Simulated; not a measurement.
## The valence band of BeSe as photoemission sees it

Aim: the valence spectrum of BeSe from He I to hard X-rays, and which orbitals make each feature.

Method: DFT, LDA, plane-wave PAW, default files, scalar-relativistic, in the first sound run; inputs show where later runs differ.

The database entry behind the starting cell differs from later determinations by our own check (about 1.3 % short), so it need not match the best structure at ambient conditions.

## Step 1: Set-up

Symmetry: F-43m, No. 216, cubic system. Conventional cell: a = 5.070 Å, b = 5.070 Å, c = 5.070 Å, α = 90.00°, β = 90.00°, γ = 90.00°. Nearest to Se lie 4 Be at 2.20 Å. Nearest to Be lie 4 Se at 2.20 Å. Farther neighbours and most contacts between anions are not listed.

## Step 2: Self-consistent run, DOS and bands

The base run gives the projected DOS, from which the spectra are built. The DOS is taken on a denser mesh than the density.

input.yaml reads:

```yaml
crystal:
  lattice:
    - [0.0, 2.535, 2.535]
    - [2.535, 0.0, 2.535]
    - [2.535, 2.535, 0.0]
  atoms:
    - { symbol: Se, position: [0.75, 0.75, 0.75] }
    - { symbol: Be, position: [0.0, 0.0, 0.0] }
kpoints:
  mp_grid: { grid: [10, 10, 10] }
  band_path:
    path:
      - [[0.0, 0.0, 0.0], [-0.5, -0.5, 0.0], [-0.375, -0.375, 0.25]]
      - [[-0.375, 0.0, 0.375], [0.0, 0.0, 0.0], [0.0, 0.0, 0.5], [-0.5, -0.25, 0.25], [-0.5, -0.5, 0.0]]
    npoints: 15
scf:
  occupations: { method: fermi_dirac, width: 0.02 }
  n_extra_bands: 8
hamiltonian:
  xc: lda
  pseudopotentials: { kind: paw }
output:
  forces: true
  stress: true
  dos:
    projected: true
    de: 0.05
    e_range: [-30, 12]
    nscf_kmesh: { grid: [16, 16, 16] }
  fatbands: true
  write_density: true
  write_potential: true
  elf: true
  volumetric_format: npy
```

Launch:

```sh
$ dft run input.yaml --threads 2 --pin off --max-ram 4096MiB --backend cpu --events-out ev --progress --plain --runs-dir out
```

Numbers of over 12 decimals in the logs are rounded to 6 here.

What it wrote:

```text
scf.n_extra_bands = 8 over 9 filled bands (N_el = 18.0): the run solves 17 bands
Engine: dft, aarch64-unknown-linux-gnu
Pseudopotentials: kind: paw
Pseudopotential: Se, paw, valence charge 16, recommended cutoff 420 eV (normal), Se.paw
Pseudopotential: Be, paw, valence charge 2, recommended cutoff 420 eV (normal), Be.paw
Functional definition: SPW92
  exchange = slater_x
  correlation = pw_c
Crystal: 2 atoms, lattice volume = 32.581 Å³
Basis set: ecut = 420 eV, 609 PW (Γ)
Bands: 17, of which v1, the nominal top of the filled ones, is band 9 counted from 1 (8 counted from 0)
Symmetry: 24 space group operations
Space group: F-43m (ITA 216), of the structure as read, at distance tolerance 3.2e-5 Å
k-points: 47 of 1000 (time reversal used)
Non-local potential: Se, projectors of the file, l = 0: 2, l = 1: 2, l = 2: 3, l = 3: 1
Non-local potential: Be, projectors of the file, l = 0: 2, l = 1: 2, l = 2: 1
PAW form: soft (Blöchl's): semilocal exchange-correlation on the pseudo side does not see the compensation charge
PAW frozen core: Se, regenerated for the run's functional, and the local potential with it (the file was generated under x = pbe(κ = 0.804, μ = 0.219515), c = pbe(β = 0.066725))
PAW frozen core: Be, regenerated for the run's functional, and the local potential with it (the file was generated under x = pbe(κ = 0.804, μ = 0.219515), c = pbe(β = 0.066725))
PAW one-centre angular grid: Se, 590 points (default); XC on 64 Gauss nodes
PAW one-centre angular grid: Be, 110 points (default); XC on 64 Gauss nodes
Initial density: superposition of atomic densities (neutral atoms: chi_scale 0, normalization atom), corrected by the library's trained network
Initial wavefunctions: pseudopotential atomic-orbital guess
Functional: x = slater, c = lda
SCF iter   1: F=—  HF=-5473.137162 eV  |F-HF|=—  |Δ(HF+E_count)|=         —  Δρ=4.62e-3  dr2=3.80e-3  ethr=1.77e-3  ⟨swp⟩=6.5  Hψ=4698  notcnv=0
preconditioner: auto → none  [insulator: Δε(μ)=2.408 eV  Ē_g=16.006 eV  σ=0.020 eV  W_gap=1.00  n_scr=8 (ndim 8)  ℏωp=18.4 eV  f_vac=0.008  D(μ)=0.00/eV (n_scr^D=0)  ε∞_Penn≈2.3]
SCF iter   2: F=—  HF=-5473.136152 eV  |F-HF|=—  |Δ(HF+E_count)|=   1.01e-3  Δρ=1.78e-3  dr2=4.50e-4  ethr=2.11e-5  ⟨swp⟩=2.0  Hψ=1391  notcnv=0  defer=154
SCF iter   3: F=—  HF=-5473.136081 eV  |F-HF|=—  |Δ(HF+E_count)|=   7.10e-5  Δρ=7.22e-4  dr2=8.34e-5  ethr=2.50e-6  ⟨swp⟩=2.0  Hψ=1266  notcnv=0  defer=154
SCF iter   4: F=—  HF=-5473.136057 eV  |F-HF|=—  |Δ(HF+E_count)|=   2.48e-5  Δρ=1.50e-4  dr2=3.12e-6  ethr=4.63e-7  ⟨swp⟩=3.0  Hψ=1087  notcnv=0  defer=154
iter 5 did not close the SCF: its close was put off for the readings that it lacked (scf_convergence_deferred on its scf_iter line)
SCF iter   5: F=-5473.136057 eV  HF=-5473.136057 eV  |F-HF|=2.75e-8  |Δ(HF+E_count)|=   8.61e-8  Δρ=8.68e-6  dr2=2.55e-8  ethr=1.73e-8  ⟨swp⟩=2.0  Hψ=1041  notcnv=0  defer=154
SCF iter   6: F=-5473.136057 eV  HF=-5473.136057 eV  |F-HF|=3.60e-10  |Δ(HF+E_count)|=   1.12e-8  Δρ=1.43e-6  dr2=4.25e-10  ethr=1.42e-10  ⟨swp⟩=7.4  Hψ=4668  notcnv=0
SCF 1 converged in 6 iterations: F = -5473.136057 eV  dr2 = 4.25e-10
  greatest PAW one-centre occupation: 1.000 electrons in one spin orbital (limit 2), on the Se atom at site 0 (counted from 0), in its partial waves of l = 2
NSCF: frozen V_eff on 92 k-points
NSCF: frozen V_eff on 145 k-points
SCF converged after 6 iterations
Free energy (F): -5473.136057 eV
Harris-Foulkes:  -5473.136057 eV  (|F-HF|=3.60e-10)
Internal energy: -5473.136057 eV  (E = F + TS)
E sigma→0 (E₀):  -5473.136057 eV
Fermi energy:    8.502488 eV
--- Per-component energies (eV) ---
  E_band       = -381.213559
  E_kinetic    = 141.276149
  E_local      = -2490.464043  (includes V_loc(G=0)·N_el)
  E_nonlocal   = -585.184450
  E_hartree    = 1230.216972
  E_xc         = -124.027119
  E_vxc        = -120.441145  (∫ρ·V_xc dr)
  E_paw        = -1881.485926  (= ΣΔE_a)
  E_vpaw       = 213.167099  (= ΣTr[D̂ρ^β])
  E_aug_tail   = -0.000595  (compensation charges beyond the density's cutoff)
  E_ewald      = -1765.714693
  E_core_change = 2.247649  (= ΣΔE_core)
  E_smearing   = -0.000000  (= −TS)
  E_closure    = 0.000000  (closes the sum)
  Σ components = -5473.136057   (vs F -5473.136057, Δ=0.00e0)
--- Forces (eV/Å), atoms counted from 1 ---
  atom   1  Se     0.00000000     0.00000000     0.00000000
  atom   2  Be    -0.00000000     0.00000000     0.00000000
  max |Σ_I F_I| component: 3.24e-16 eV/Å
--- Stress (GPa, compression-positive) ---
        0.577401       0.000000      -0.000000
        0.000000       0.577401       0.000000
       -0.000000       0.000000       0.577401
  P = ⅓ Tr σ = 0.5774 GPa (5.774 kbar)
--- Band table (eV; the first three rows and the last of 47) ---
  k-point 0: bands = [... 5 lower, -6.8169, 7.3089, 7.3089, 7.3089, 11.7946, 12.2591, 12.2591, 12.2591, ... 4 higher]
  k-point 1: bands = [... 5 lower, -6.7122, 6.3444, 7.1565, 7.1565, 11.8944, 12.5085, 12.5085, 13.1501, ... 4 higher]
  k-point 2: bands = [... 5 lower, -6.4150, 4.5971, 6.8177, 6.8177, 11.8588, 13.0065, 13.0065, 14.9548, ... 4 higher]
  k-point 46: bands = [... 5 lower, -4.8477, 2.6014, 3.4457, 3.8319, 12.5312, 13.8624, 15.4124, 16.3760, ... 4 higher]
```

Elapsed: 4.9 s, on 2 threads of Arm Neoverse V2, shared host; peak memory 0.3 GiB; 9.6 s of CPU time.

The column dr2 measures how far the density is from self-consistency, as an energy; F and HF (Harris–Foulkes) agree once it is small.

Numbers from this step:

```yaml
free_energy: -5473.1361 eV
fermi_energy: 8.502 eV
symmetry_operations: 24
pressure: 0.5774 GPa
gap_on_the_k_mesh: 2.387 eV
zero_of_energy: valence-band maximum
share_of_occupied_states_in_no_projected_shell: 0.0404 of the occupied states in the window
gap_on_the_path: 2.387 eV
least_direct_gap_on_the_path: 4.486 eV
valence_top_on_path: 0 eV
```

The electronic bands at the labelled points (eV, zero at the valence-band maximum; v1 is the highest filled band, c1 the lowest empty one):

```tsv
point	v3	v2	v1	c1	c2	c3	c4
Γ	0.00	0.00	0.00	4.49	4.95	4.95	4.95
0.47 of the way	-2.79	-1.62	-1.62	3.75	5.98	7.79	7.79
X	-5.29	-2.82	-2.82	2.39	4.14	11.93	11.93
0.47 of the way	-5.18	-3.33	-2.72	2.86	4.70	11.33	11.43
U	-4.83	-4.29	-2.36	3.60	6.83	9.84	10.22
jump to K	-4.83	-4.29	-2.36	3.60	6.83	9.84	10.22
0.47 of the way	-4.03	-2.54	-0.77	5.35	6.32	6.76	7.96
Γ	0.00	0.00	0.00	4.49	4.95	4.95	4.95
0.53 of the way	-3.84	-0.73	-0.73	4.51	5.93	5.93	8.75
L	-6.00	-1.14	-1.14	4.41	5.92	5.92	9.90
0.53 of the way	-5.41	-3.16	-2.10	5.42	5.82	8.73	9.69
W	-4.54	-4.07	-3.53	6.08	7.15	7.27	8.28
0.53 of the way	-5.08	-3.28	-3.18	3.50	5.08	10.34	10.86
X	-5.29	-2.82	-2.82	2.39	4.14	11.93	11.93
```

Of the projections kept (Se s, Se p, Be s, not projected), the largest for each band there; the rest of the weight can lie on other orbitals:

```tsv
point	v3	v2	v1	c1	c2	c3	c4
Γ	Se p 0.94	Se p 0.94	Se p 0.94	Be s 0.61	not projected 0.95	not projected 0.95	not projected 0.95
X	Se p 0.77	Se p 0.94	Se p 0.94	not projected 0.99	Be s 0.50	not projected 0.94	not projected 0.94
U	Se p 0.75	Se p 0.93	Se p 0.93	not projected 0.81	not projected 0.66	not projected 0.94	not projected 0.82
K	Se p 0.75	Se p 0.93	Se p 0.93	not projected 0.81	not projected 0.66	not projected 0.94	not projected 0.82
Γ	Se p 0.94	Se p 0.94	Se p 0.94	Be s 0.61	not projected 0.95	not projected 0.95	not projected 0.95
L	Se p 0.85	Se p 0.92	Se p 0.92	Be s 0.58	not projected 0.94	not projected 0.94	not projected 0.95
```

The electronic bands as a text plot (rows in eV, shown from -6.0 to 5.0 only):

```
    4.7 |++      ++    +     +     ++++++++++      +        + +
    4.3 |  +++     ++++    ++                ++++++            ++
    3.8 |     +           +                                  +
    3.4 |      ++       ++                                    +
    2.9 |        ++    +                                       +
    2.4 |          ++++                                         +
    2.0 |
    1.5 |
    1.1 |
    0.6 |
    0.2 |*                           ***
   -0.3 |***                     ***********
   -0.8 |  **                   *  ***   *  ***
   -1.2 |   **                **  * *          ******
   -1.7 |    ***            **   * *               ***
   -2.1 |       **        **              *           **
   -2.6 |     *   *** ****      * *        *         *
   -3.0 |            **        * *                    * *    ****
   -3.5 |      *       **    **             *          * *****
   -3.9 |       **          *   *                       *****
   -4.4 |         *      ***   *             *            **
   -4.9 |          *    *******               *         **  **
   -5.3 |           ****                              **      ***
   -5.8 |                                      *******
         Γ           X  U|K            Γ         L        W     X
```

The DOS has structure finer than the step of the table below, so its rows give means over 1 eV, whole bins alone (the curve runs from -15.6 to 13.1 eV). Peaks (eV: height): total -12.3: 2.44, -4.9: 2.52, 4.7: 2.01, 5.9: 2.22; Se 4p -4.9: 1.99, -2.8: 1.42; Se 4s -12.3: 2.35; Be 2s -4.9: 0.424, 4.7: 0.472, 6.2: 0.313, 7.7: 0.212; Be 2p* 4.7: 1.32, 5.9: 1.72, 9.6: 0.962, 12.6: 1.26.

* holds the states left over by the projection beside any projected weight of its own. Table of DOS by E, zero at the valence-band maximum; means over each step; values in states/eV/cell:

```tsv
E (eV)	total	Se 4p	Se 4s	Be 2s	Be 2p*
-15	0	0	0	0	0
-14	0.172	0.00299	0.115	0.0538	0
-13	1.06	0.0221	0.878	0.150	0
-12	0.772	0.00541	0.734	0.0261	0
-11	0	0	0	0	0
-10	0	0	0	0	0
-9	0	0	0	0	0
-8	0	0	0	0	0
-7	0	0	0	0	0
-6	0.175	0.147	0.00197	0.0229	0.00305
-5	1.27	1.02	0.0348	0.199	0.0231
-4	0.775	0.656	0.0297	0.0611	0.0282
-3	1.28	1.13	0.0203	0.0523	0.0765
-2	1.44	1.30	0.0121	0.0244	0.109
-1	0.927	0.842	0.00457	0.00622	0.0741
0	0.125	0.116	3.6e-4	3.3e-4	0.00870
1	0	0	0	0	0
2	0.00203	6.9e-6	1.5e-5	3.4e-6	0.00201
3	0.176	0.00331	0.00127	0.00429	0.167
4	0.583	0.0242	0.00732	0.0538	0.498
5	1.47	0.0887	0.0545	0.291	1.04
6	1.58	0.143	0.0317	0.211	1.20
7	1.18	0.0988	0.0187	0.143	0.923
8	1.10	0.103	0.0180	0.182	0.801
9	0.936	0.0765	0.00694	0.120	0.733
10	0.943	0.0567	0.00501	0.0839	0.798
11	0.896	0.0326	0.00507	0.0556	0.803
12	1.06	0.0238	0.00500	0.0602	0.974
```

Sums over each group's atoms; a table of it gives point samples, which can step over narrow peaks. The DOS of the group by E, zero at the valence-band maximum; values in states/eV:

```tsv
E (eV)	Se1: Se 4p	Se1: Se 4s	Be2: Be 2s
-15	0	0	0
-14	0.00149	0.0963	0.0530
-13	0.0230	0.717	0.149
-12	5.2e-4	0.299	0.00220
-11	0	0	0
-10	0	0	0
-9	0	0	0
-8	0	0	0
-7	0	0	0
-6	0.0732	5.5e-4	0.0115
-5	1.64	0.0464	0.340
-4	0.744	0.0294	0.0641
-3	1.12	0.0203	0.0527
-2	1.29	0.0122	0.0240
-1	0.819	0.00444	0.00566
0	0.0499	6.7e-5	5.5e-5
1	0	0	0
2	0	0	0
3	0.00272	0.00122	0.00291
4	0.0196	0.00519	0.0365
5	0.0942	0.0505	0.310
6	0.181	0.0409	0.260
7	0.0960	0.0188	0.135
8	0.101	0.0173	0.177
9	0.0680	0.00602	0.104
10	0.0525	0.00489	0.0768
11	0.0335	0.00511	0.0570
12	0.0230	0.00489	0.0603
13	0.0184	0.00433	0.0533
```

This run's widths, added to any smearing of the DOS itself: Gaussian 0.15 eV, Lorentzian 0.1 eV plus 0.08 an eV of depth. Table of intensity by binding energy, zero at the valence-band maximum; values in % of the maximum within 13 eV:

```tsv
binding energy (eV)	100 eV	1486.7 eV	5950 eV	9251.7 eV
-1.0	1.45	1.91	1.06	0.830
-0.5	2.11	2.85	1.53	1.18
0.0	5.95	8.59	4.32	3.18
0.5	23.6	35.0	17.1	12.4
1.0	44.3	65.5	32.0	23.1
1.5	63.3	92.9	45.4	32.9
2.0	67.5	97.6	47.9	34.8
2.5	70.4	99.9	49.3	36.0
3.0	61.8	84.8	42.3	31.1
3.5	51.2	66.8	34.0	25.3
4.0	46.5	58.7	30.4	22.9
4.5	48.1	55.7	29.3	22.4
5.0	71.1	79.3	40.5	30.2
5.5	36.1	41.4	21.1	15.8
6.0	14.2	16.3	8.61	6.57
6.5	6.04	6.82	3.98	3.22
7.0	3.99	4.39	2.88	2.45
7.5	3.30	3.52	2.58	2.30
8.0	3.14	3.25	2.62	2.42
8.5	3.31	3.32	2.91	2.76
9.0	3.79	3.71	3.47	3.35
9.5	4.68	4.50	4.41	4.32
10.0	6.23	5.93	6.02	5.94
10.5	9.09	8.58	8.93	8.86
11.0	14.9	14.0	14.8	14.8
11.5	28.9	27.3	29.2	29.1
12.0	64.8	61.4	65.9	65.9
12.5	99.5	92.9	99.7	99.7
13.0	81.1	73.1	78.1	78.0
13.5	51.6	44.7	47.6	47.6
14.0	29.2	24.8	26.4	26.3
14.5	15.5	13.3	14.1	14.0
15.0	9.03	7.88	8.32	8.29
15.5	5.92	5.23	5.50	5.48
```

Maxima picked by a test of local sharpness, so broad peaks and shoulders can be missing; peaks within 0.45 eV of a curve's cut are left out. Valence peaks, by row:

```tsv
photon energy (eV)	binding energy (eV)	height (% of the maximum within 13 eV)	main shell	its share (%)
100	12.55	100	Se 4s	91.52
100	4.904	73.12	Se 4p	67.12
100	2.554	70.52	Se 4p	89.35
1487	12.5	93.22	Se 4s	98.33
1487	4.904	81.47	Se 4p	93.03
1487	2.504	100	Se 4p	97.46
5950	12.5	100	Se 4s	99.35
5950	4.904	41.72	Se 4p	87.23
5950	2.504	49.37	Se 4p	94.79
9252	12.5	100	Se 4s	99.54
9252	4.904	31.26	Se 4p	83.18
9252	2.554	36	Se 4p	92.73
```

Shapes are the site's partial DOS without matrix elements, which overweights lines from ligand s bands. Table of intensity by emission energy less the core level's binding energy, zero at the valence-band maximum; read off at these points; values in % of the unpolarised maximum:

```tsv
emission energy less the core level's binding energy (eV)	Se K-beta valence	Se L3-N1
-15.0	2.31	19.7
-14.0	2.93	45.3
-13.0	3.64	90.6
-12.6	3.89	99.9
-12.0	4.24	80.6
-11.0	5.05	32.6
-10.0	6.49	14.9
-9.0	9.00	8.32
-8.0	13.6	5.42
-7.0	22.8	4.10
-6.0	41.6	4.14
-5.0	66.1	6.27
-4.0	81.5	6.24
-3.0	95.9	4.88
-2.4	100.0	4.02
-2.0	98.1	3.44
-1.0	75.7	2.10
0.0	42.9	1.21
1.0	22.4	0.852
```

Valence density in the ac plane of a cell with a along [110], b along [-110] and c along [001] of the cube at fractional y = 0.000, with atoms of Se and Be within 0.2 Å of it. It is the smooth field of the valence electrons, not physical close to the nuclei.

Ten steps, logarithmic in the rise over the least value, from '_' (0 e/Å³) to '@' (32 e/Å³), each cell a mean:
```
________________________________________
________________________________________
________________________________________
________________________________________
________________________________________
________________________________________
________________________________________
______....::....__________....::....____
____..::==++--..________..::==++--..____
____::==%%@@**::..______::==%%@@**::..__
__..::++@@@@##--..____..::++@@@@##--..__
....::--**##++::........::--**##++::....
__....::----::::....__....::----::::....
__................____................__
```
Columns run along a (7.2 Å), rows up along c (5.1 Å), edges of the conventional cell, whose origin can differ from the input's. Atoms in or near the plane, at fractional coordinates: Se at (0.75, 0.25), Se at (0.25, 0.25), Be at (0.50, 0.00), Be at (0.00, 0.00).

Electrostatic potential energy in the ac plane of a cell with a along [110], b along [-110] and c along [001] of the cube at fractional y = 0.000, with atoms of Se and Be within 0.2 Å of it. With pseudopotentials it is smooth inside the atoms' cores, unlike the true potential.

Ten even steps from '_' (-32 eV) to '@' (12 eV), each cell a mean:
```
__--##@@@@@@@@%%++____--##@@@@@@@@%%++__
==##%%@@@@@@@@@@%%++==##%%@@@@@@@@@@%%++
%%@@@@@@@@@@@@@@@@%%%%@@@@@@@@@@@@@@@@%%
@@@@@@@@@@@@@@@@@@@@@@@@@@@@@@@@@@@@@@@@
@@@@@@@@@@@@@@@@@@@@@@@@@@@@@@@@@@@@@@@@
@@@@@@@@@@@@@@@@@@@@@@@@@@@@@@@@@@@@@@@@
@@@@@@@@@@@@@@@@@@@@@@@@@@@@@@@@@@@@@@@@
@@@@@@%%####%%@@@@@@@@@@@@%%####%%@@@@@@
@@@@%%++======##@@@@@@@@%%++======##@@@@
@@@@##==**##++++%%@@@@@@##==**##++++%%@@
@@%%**==####**++%%@@@@%%**==####**++%%@@
##%%##==++**==**%%####%%##==++**==**%%##
::++##**++++**##**--::++##**++++**##**--
__::##%%%%%%%%%%==____::##%%%%%%%%%%==__
```
Columns run along a (7.2 Å; values clipped at the 3rd and 97th percentile), rows up along c (5.1 Å), edges of the conventional cell, whose origin can differ from the input's. Atoms in or near the plane, at fractional coordinates: Se at (0.75, 0.25), Se at (0.25, 0.25), Be at (0.50, 0.00), Be at (0.00, 0.00).

ELF in the ac plane of a cell with a along [110], b along [-110] and c along [001] of the cube at fractional y = 0.000, with atoms of Se and Be within 0.2 Å of it. It is the smooth field of the valence electrons, not physical close to the nuclei.

Ten even steps from '_' (0.01) to '@' (0.87), each cell a mean:
```
____::--======--..______::--======--..__
::::....____....::::::::....____....::::
--::..________..::----::..________..::--
::..____________..::::..____________..::
________________________________________
________......______________......______
____..--++**==::________..--++**==::____
__..==##%%%%##++::____..==##%%%%##++::__
__--**%%%%##%%##++..__--**%%%%##%%##++..
..++%%%%==--**%%##--..++%%%%==--**%%##--
--##@@%%--::**@@%%==--##@@%%--::**@@%%==
--%%@@@@**++%%@@@@++--%%@@@@**++%%@@@@++
..**@@@@%%%%@@@@%%--..**@@@@%%%%@@@@%%--
__::##%%%%##%%%%==____::##%%%%##%%%%==__
```
Columns run along a (7.2 Å), rows up along c (5.1 Å), edges of the conventional cell, whose origin can differ from the input's. Atoms in or near the plane, at fractional coordinates: Se at (0.75, 0.25), Se at (0.25, 0.25), Be at (0.50, 0.00), Be at (0.00, 0.00).

Recipe: projected DOS times atomic cross section and asymmetry factor (linear light, 54.7° from the polarisation), occupied states only, Fermi edge at 300 K, a Lorentzian width of 0.1 eV growing by 0.08 eV per eV of binding energy, and a resolution of 0.15 eV. Curves are cut 10 eV under the photon energy, above any shell that the free atom's threshold puts out of reach, or at the lower edge of the window: 15.6 eV at 100 eV, 15.6 eV at 1486.7 eV, 15.6 eV at 5950 eV and 15.6 eV at 9251.7 eV. A star in tables and legends marks shells that hold the states left over by the projection (4.0 % of the filled ones), a stand-in for orbitals that the files don't project on. Matrix elements of the solid and inelastic losses aren't modelled, nor non-dipole terms, which matter above 3 keV.

How the area divides among the shells (%):

```tsv
shell	100 eV	1486.7 eV	5950 eV	9251.7 eV
Se 4s	40.2	34.9	54.9	63.0
Se 4p	48.2	64.6	45.0	36.8
Be 2s	11.0	0.5	0.2	0.1
```

Cross sections used, in Mb an electron:

```tsv
shell	100 eV	1486.7 eV	5950 eV	9251.7 eV
Se 4s	0.065	0.0011	6.6e-5	2.4e-5
Se 4p	0.027	6.9e-4	1.9e-5	4.9e-6
Be 2s	0.054	4.6e-5	6.0e-7	1.4e-7
```

At this level the gap is 2.39 eV on the path.

[end of part 1 of 2]

[Logs are printed without paths, hosts, clocks, repeated set-up lines and the standing remarks that a program may print on its own settings, such as how far it seeks lower states.]

[Hosts, paths, dates, database ids (printed as entryN), source tags and the programs' standing remarks are cut or masked in the printed files.]

[Maps of the electrostatic potential energy from the program leave out the sawtooth potential of an applied field or a dipole correction, so their vacuum need not be flat; work functions include it.]

[Peak lists hold at most the 14 tallest peaks of each spectrum; further lines can be left out.]
